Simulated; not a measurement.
# BP (F-43m) under biaxial strain in the (111) plane, part 3 of 3

Wanted: the shifts of the zone-centre modes of BP (F-43m) with strain.

DFT PBE, scalar-relativistic, plane waves, PAW; PAW set soft_1.

So far, highest optical mode at the zone centre (no LO-TO term) (cm⁻¹): step 4 (modes at rest) 800; step 6 (strain 4 %) 783.

### 8. Zone-centre modes of the member: biaxial strain of -4 % in the (111) plane

The zone-centre modes follow for biaxial strain of -4 % in the (111) plane, with the response to a field.

File input.yaml:

```yaml
crystal:
  lattice:
    - [0.0735149648, 2.2566562132, 2.2566562132]
    - [2.2566562132, 0.0735149648, 2.2566562132]
    - [2.2566562132, 2.2566562132, 0.0735149648]
  atoms:
    - { symbol: B, position: [-0.0015872559, -0.0015872559, -0.0015872559] }
    - { symbol: P, position: [0.7515872559, 0.7515872559, 0.7515872559] }
kpoints:
  mp_grid: { grid: [12, 12, 12] }
hamiltonian:
  xc: pbe
  pseudopotentials: { kind: paw, paw: { folder: soft_1 } }
scf:
  occupations: { method: fixed }
output:
  eigenvalues: true
phonons:
  method: dfpt
  dielectric: true
  rigid_motions: translations
```

Run with:

```console
$ dft run input.yaml --threads 4 --pin off --max-ram 10240MiB --backend cpu --events-out ev --progress --plain --runs-dir out
```

Numbers of over 12 decimals in the logs are rounded to 6 here.

Log:

```text
[...]
Crystal: 2 atoms, lattice volume = 21.861 Å³
Basis set: ecut = 420 eV, 423 PW (Γ), exchange–correlation on 48×48×48 points (8 copies of the dense FFT grid, shifted against one another)
Bands: 8, of which v1, the nominal top of the filled ones, is band 4 counted from 1 (3 counted from 0)
Symmetry: 6 space group operations
k-points: 476 of 1728 (irreducible under 2 space group operations, time reversal used)
[...]
optical modes at Γ + LO–TO along q̂ = [1.0000, 0.0000, 0.0000]:
      ω (cm⁻¹)  modes    IR ((D/Å)²/amu)
[...]
optical modes at Γ + LO–TO along q̂ = [0.0000, 1.0000, 0.0000]:
      ω (cm⁻¹)  modes    IR ((D/Å)²/amu)
[...]
880.03      1             1.6537
  optical modes at Γ + LO–TO along q̂ = [0.0000, 0.0000, 1.0000]:
      ω (cm⁻¹)  modes    IR ((D/Å)²/amu)
        831.45      1             1.2848
        872.99      1             1.6566
        880.03      1             1.6537
[key lines of the parts left out:]
SCF converged after 8 iterations
Free energy (F): -912.335208 eV
Fermi energy:    10.364396 eV
```

Run time: 13 s. Hardware: 4 threads of Arm Neoverse V2, shared host; peak memory 0.62 GiB.

This step gave:

| Quantity | Value |
| --- | --- |
| sum-rule residual before enforcement | 3.15e-5 eV/Å² |
| miss of the charge sum rule | 0.001963 e |
| estimated error of the dielectric tensor | 0.03247 |
| estimated error of the Born charges | 0.006824 e |
| highest optical mode at the zone centre (no LO-TO term) | 873.0 cm⁻¹ |
| lowest optical zone-centre mode | 829.1 cm⁻¹ |
| mean high-frequency dielectric constant | 9.222 |
| largest Born charge (third of the trace) | -0.7281 e |
| mean static dielectric constant | 9.424 |
| top of the zone-centre spectrum with the field | 880.0 cm⁻¹ |

Without the LO-TO term. Patterns of degenerate modes are one choice out of their space. Modes at Γ, with each element's share of the kinetic energy:

```
mode  frequency (cm⁻¹)  symmetry  B %  P %
   1               0.0  acoustic   26   74
   2               0.0  acoustic   26   74
   3               0.0  acoustic   26   74
   4             829.1        A1   74   26
   5             873.0         E   74   26
   6             873.0         E   74   26
```

Transverse modes. Lines of the infrared spectrum (strongest = 100):

| position (cm⁻¹) | label | relative intensity |
| --- | --- | --- |
| 829 | A1 | 39 |
| 873 | E | 100 |

Without the LO-TO term the lowest optical mode is real, 829 cm⁻¹, and the highest lies at 873.0 cm⁻¹.

For the highest optical mode at the zone centre (no LO-TO term), step 4 gave 800 cm⁻¹; this run, with strain -4 %, gives 873 cm⁻¹ (+9 %).

### 9. The series together

The members are set side by side, also those not shown above.

Stress is positive in compression; energies are extrapolated to zero smearing, and E0 is that at rest; the axis is the normal of the plane; the edges not held and the atoms are relaxed in each cell. State of the crystal along the series:

| strain (%) | in-plane stress (GPa) | free strain along [111] (%) | E - E0 (meV/atom) | gap on mesh (eV) | ε∞ along the axis | ε∞ across the axis, mean | ε0 along the axis | ε0 across the axis, mean | largest Born charge in size, a third of the trace (e) |
| --- | --- | --- | --- | --- | --- | --- | --- | --- | --- |
| -4 | 20.76 | 0.849 | 56.55 | 0.7955 | 9.537 | 9.064 | 9.719 | 9.276 | 0.7281 |
| -3 | 14.96 | 0.621 | 31.12 | 0.9703 | 9.434 | 9.062 | 9.593 | 9.243 | 0.6696 |
| -2 | 9.571 | 0.405 | 13.54 | 1.088 | 9.335 | 9.078 | 9.473 | 9.23 | 0.6108 |
| -1 | 4.594 | 0.1978 | 3.316 | 1.179 | 9.242 | 9.111 | 9.36 | 9.235 | 0.5521 |
| 0 | 0.007948 | 0 | 0 | 1.249 | 9.158 | 9.158 | 9.257 | 9.257 | 0.4932 |
| 1 | -4.206 | -0.1833 | 3.146 | 1.21 | 9.075 | 9.222 | 9.158 | 9.299 | 0.4345 |
| 2 | -8.061 | -0.3604 | 12.31 | 1.172 | 9.002 | 9.301 | 9.069 | 9.357 | 0.376 |
| 3 | -11.58 | -0.528 | 27.06 | 1.139 | 8.937 | 9.395 | 8.991 | 9.433 | 0.3175 |
| 4 | -14.77 | -0.6876 | 47 | 1.11 | 8.879 | 9.504 | 8.921 | 9.527 | 0.2592 |

Without the LO-TO term; optical modes are counted from below at rest and tracked from member to member by their patterns, and modes that stay within 0.3 cm⁻¹ of each other stand once; labels, where given, are those at rest; the edges not held and the atoms are relaxed in each cell. Optical modes along the series:

```csv
strain (%),"optical mode 1 T2, doublet (cm⁻¹)","optical mode 2 T2, singlet (cm⁻¹)"
-4,873,829.1
-3,855.3,820.3
-2,837.1,812.4
-1,818.5,805.6
0,799.6,799.6
1,780.5,794.3
2,761.2,789.8
3,741.8,786
4,722.4,782.7
```

Value and slope at zero strain of a cubic (a lower polynomial where under five rows exist) through the rows within 2 % of rest. Slopes at rest:

| mode | frequency (cm⁻¹) | shift per percent of strain (cm⁻¹) | shift per GPa of compressive stress (cm⁻¹) |
| --- | --- | --- | --- |
| optical mode 1 T2, doublet | 799.6 | -19.02 | 4.33 |
| optical mode 2 T2, singlet | 799.6 | -5.62 | 1.28 |

### 10. Summary of results

* members: 9
* highest optical mode at the zone centre (no LO-TO term), at rest: 799.6 cm⁻¹
* biaxial modulus in the (111) plane: 440 GPa
* optical mode 1 T2, doublet, shift per percent: -19.02 cm⁻¹
* optical mode 2 T2, singlet, shift per percent: -5.62 cm⁻¹

**Reading.** The stress changes by 4.40 GPa for each percent, a biaxial modulus of 440 GPa in the (111) plane. For each percent the free edge responds with -0.19 %. The strain lowers the symmetry: the level at 799.6 cm⁻¹ splits, into 873.0 and 829.1 cm⁻¹ at -4 %. The fastest shift in the table of slopes is -19.0 cm⁻¹ for each percent (optical mode 1 T2, doublet), or 4.3 cm⁻¹ for each GPa of compressive stress. For small strain, the measured shift of a line that Raman or infrared light can see, divided by its slope, estimates the stress, if the state of stress is of this kind. For infrared-active modes these slopes hold for the transverse lines; longitudinal ones carry the field and shift otherwise. These are harmonic frequencies at zero temperature: anharmonic shifts, linewidths and thermal expansion are left out. Only the zone centre was solved, so an instability at another wavevector cannot show here.

[Logs are printed without paths, hosts, clocks, repeated set-up lines and the standing remarks that a program may print on its own settings, such as how far it seeks lower states.]

[Hosts, paths, dates, database ids (printed as entryN), source tags and the programs' standing remarks are cut or masked in the printed files.]
